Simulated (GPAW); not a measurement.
# Collinear magnetic orders of NiI2 with GPAW

Does NiI2 prefer parallel or opposed moments, or none?

Main program and level: GPAW 26.7.0; PBE with U = 6 eV on Ni d; plane waves with GPAW's PAW setups, scalar-relativistic.

This is a report of a sequence of runs, with most program output left out.

The database entry behind the starting cell differs from later determinations by our own check (an axis about 0.9 % short against later determinations), so it need not match the best structure at ambient conditions.

## (1) Starting point

Symmetry: R-3m, No. 166, trigonal system. The conventional cell has a = 3.892 Å, b = 3.892 Å, c = 19.634 Å, α = 90.00°, β = 90.00°, γ = 120.00°. Ni has 6 I at 2.78 Å nearest. Nearest to I lie 3 Ni at 2.78 Å. Farther neighbours and most contacts between anions are not listed.

## (2) Start 1: ferro +

The parallel start comes first: it fits the smallest cell, keeps the most symmetry and shows whether parallel moments form. A Hubbard U of customary size acts on the open shell; it was not fitted to this crystal.

Input file order1.py:

```python
import json
import numpy as np
from ase import Atoms
from ase.parallel import paropen, parprint
from gpaw import GPAW

atoms = Atoms(['Ni', 'I', 'I'],
    cell=[[1.946, 1.12352362, 6.54466667],
         [-1.946, 1.12352362, 6.54466667],
         [0.0, -2.24704725, 6.54466667]],
    scaled_positions=[[0.0, 0.0, 0.0],
         [0.25, 0.25, 0.25],
         [0.75, 0.75, 0.75]],
    pbc=True,
    magmoms=[2.0, 0.0, 0.0])
atoms.calc = GPAW(mode={'name': 'pw', 'ecut': 550},
    xc='PBE',
    kpts={'size': (8, 8, 8), 'gamma': True},
    occupations={'name': 'fermi-dirac', 'width': 0.05},
    convergence={'density': 1e-05, 'energy': 1e-05},
    maxiter=200,
    setups={'Ni': ':d,6.0'},
    symmetry={'tolerance': 1e-4},
    txt='order1.txt')
e = atoms.get_potential_energy(force_consistent=True)
res = {'free_energy': e, 'energy_sigma0': atoms.get_potential_energy(), 'fermi_energy': atoms.calc.get_fermi_level()}
res['moments'] = atoms.get_magnetic_moments().tolist()
res['total'] = atoms.get_magnetic_moment()
parprint('site moments (muB):', np.round(res['moments'], 3))
parprint(f"total moment: {res['total']:.3f} muB")
parprint(f'free energy: {e:.6f} eV')
atoms.calc.write('order1.gpw')
with paropen('results.json', 'w') as f:
    json.dump(res, f)
```

On the command line:

```
> OMP_NUM_THREADS=1 mpirun -n 4 gpaw python order1.py > order1.log
```

Wall time 70 s (4 MPI ranks of Intel Xeon Platinum 8559C (Emerald Rapids), shared host); peak memory 1.4 GiB; 4.7 min of CPU time.

The program warns that the cell vectors are strongly skewed. A reduced cell would be the safer input.

Spin moment in the augmentation sphere by atom:

```csv
atom,spin moment in the augmentation sphere (μB)
Ni1,1.66
I2,0.10
I3,0.10
```

Numbers from this step:

| Quantity | Value |
| --- | --- |
| magnetization | 2.000 μB |
| final state | ferromagnetic |

After 18 cycles the largest moment stands at 1.66 μB.

## (3) Run 2 (antiferro q=(0,0,1/2) +-)

Another pattern of signs weighs the neighbour shells otherwise.

The cell is doubled to 6 atoms to hold this order. Its mesh is chosen so that both cells sample the same points.

Input file order2.py:

```python
import json
import numpy as np
from ase import Atoms
from ase.parallel import paropen, parprint
from gpaw import GPAW

atoms = Atoms(['Ni', 'Ni', 'I', 'I', 'I', 'I'],
    cell=[[1.946, 1.12352362, 6.54466667],
         [-1.946, 1.12352362, 6.54466667],
         [0.0, -4.4940945, 13.08933333]],
    scaled_positions=[[0.0, 0.0, 0.0],
         [0.0, 0.0, 0.5],
         [0.25, 0.25, 0.125],
         [0.25, 0.25, 0.625],
         [0.75, 0.75, 0.375],
         [0.75, 0.75, 0.875]],
    pbc=True,
    magmoms=[2.0, -2.0, 0.0, 0.0, 0.0, 0.0])
atoms.calc = GPAW(mode={'name': 'pw', 'ecut': 550},
    xc='PBE',
    kpts={'size': (8, 8, 4), 'gamma': True},
    occupations={'name': 'fermi-dirac', 'width': 0.05},
    convergence={'density': 1e-05, 'energy': 1e-05},
    maxiter=200,
    setups={'Ni': ':d,6.0'},
    symmetry={'tolerance': 1e-4},
    txt='order2.txt')
e = atoms.get_potential_energy(force_consistent=True)
res = {'free_energy': e, 'energy_sigma0': atoms.get_potential_energy(), 'fermi_energy': atoms.calc.get_fermi_level()}
res['moments'] = atoms.get_magnetic_moments().tolist()
res['total'] = atoms.get_magnetic_moment()
parprint('site moments (muB):', np.round(res['moments'], 3))
parprint(f"total moment: {res['total']:.3f} muB")
parprint(f'free energy: {e:.6f} eV')
atoms.calc.write('order2.gpw')
with paropen('results.json', 'w') as f:
    json.dump(res, f)
```

On the command line:

```
> OMP_NUM_THREADS=1 mpirun -n 4 gpaw python order2.py > order2.log
```

Wall time 6.9 min (4 MPI ranks); peak memory 2.4 GiB; 28 min of CPU time.

Spin moment in the augmentation sphere by atom:

```csv
atom,spin moment in the augmentation sphere (μB)
Ni1,1.66
Ni2,-1.66
I3,0.03
I4,-0.03
I5,-0.03
I6,0.03
```

This step gave:

| Quantity | Value |
| --- | --- |
| magnetization | 0 μB |
| final state | antiferromagnetic |

It lies 0.810 meV a seeded atom over the first start, and its largest moment is 1.66 μB against 1.66 μB.

## (4) Order 3, typed as no spin polarisation

This run holds no moments, which gives a state to set the others against.

Input file nospin.py:

```python
import json
import numpy as np
from ase import Atoms
from ase.parallel import paropen, parprint
from gpaw import GPAW

atoms = Atoms(['Ni', 'I', 'I'],
    cell=[[1.946, 1.12352362, 6.54466667],
         [-1.946, 1.12352362, 6.54466667],
         [0.0, -2.24704725, 6.54466667]],
    scaled_positions=[[0.0, 0.0, 0.0],
         [0.25, 0.25, 0.25],
         [0.75, 0.75, 0.75]],
    pbc=True)
atoms.calc = GPAW(mode={'name': 'pw', 'ecut': 550},
    xc='PBE',
    kpts={'size': (8, 8, 8), 'gamma': True},
    occupations={'name': 'fermi-dirac', 'width': 0.05},
    convergence={'density': 1e-05, 'energy': 1e-05},
    maxiter=200,
    setups={'Ni': ':d,6.0'},
    symmetry={'tolerance': 1e-4},
    txt='nospin.txt')
e = atoms.get_potential_energy(force_consistent=True)
res = {'free_energy': e, 'energy_sigma0': atoms.get_potential_energy(), 'fermi_energy': atoms.calc.get_fermi_level()}
parprint(f'free energy: {e:.6f} eV')
atoms.calc.write('nospin.gpw')
with paropen('results.json', 'w') as f:
    json.dump(res, f)
```

On the command line:

```
> OMP_NUM_THREADS=1 mpirun -n 4 gpaw python nospin.py > nospin.log
```

The job ended after 32 s (4 MPI ranks; peak memory 1.1 GiB).

This step gave:

| Item | Value |
| --- | --- |
| final state | non-magnetic (no spin polarisation) |

It lies 2028 meV a seeded atom over the first start.

## (5) The states side by side

These are free energies at a smearing of 0.05 eV, so its entropy term is in the differences. They are divided by the number of seeded atoms, so that cells of unlike size compare. Wavevectors q in the names are fractions of the reciprocal vectors of the first run's cell.

Orders:

```csv
start,final state,typed order kept,energy over the lowest (meV a seeded atom),largest site moment (μB),net moment (μB a primitive cell),mesh matched,CPU time (s)
ferro +,ferromagnetic,yes,0,1.66,2,yes,280.6
"antiferro q=(0,0,1/2) +-",antiferromagnetic,yes,0.8103,1.66,0,yes,1655
no spin polarisation,non-magnetic,-,2028,0,0,yes,125.5
```

## (6) Summary of results

```yaml
lowest_state_found: ferromagnetic (typed ferro +)
largest_site_moment: 1.66 μB
next_state: antiferromagnetic, 0.810 meV a seeded atom higher
run_without_spin_seeds_over_the_lowest: 2028 meV a seeded atom
```

**Reading.** The lowest state found is ferromagnetic, reached from the start ferro +, with moments up to 1.66 μB. The two lowest states lie so close that the mesh, the functional or spin–orbit coupling could swap them. Under a U a spinless open shell is left with part-filled orbitals, which the U penalises, so its energy is no clean measure of what the moments gain. This is the lowest of 3 finished starts, no proof of the ground state.

[Logs and program files are shortened in this print: banners, set-up blocks, solver, clock and traceback lines can be left out without a mark of their own.]

[Logs are printed without paths, hosts, clocks, repeated set-up lines and the standing remarks that a program may print on its own settings, such as how far it seeks lower states.]

[Hosts, paths, dates, database ids (printed as entryN), source tags and the programs' standing remarks are cut or masked in the printed files.]

[Where a cell is said to come from a database of computed structures, the database is the Materials Project.]
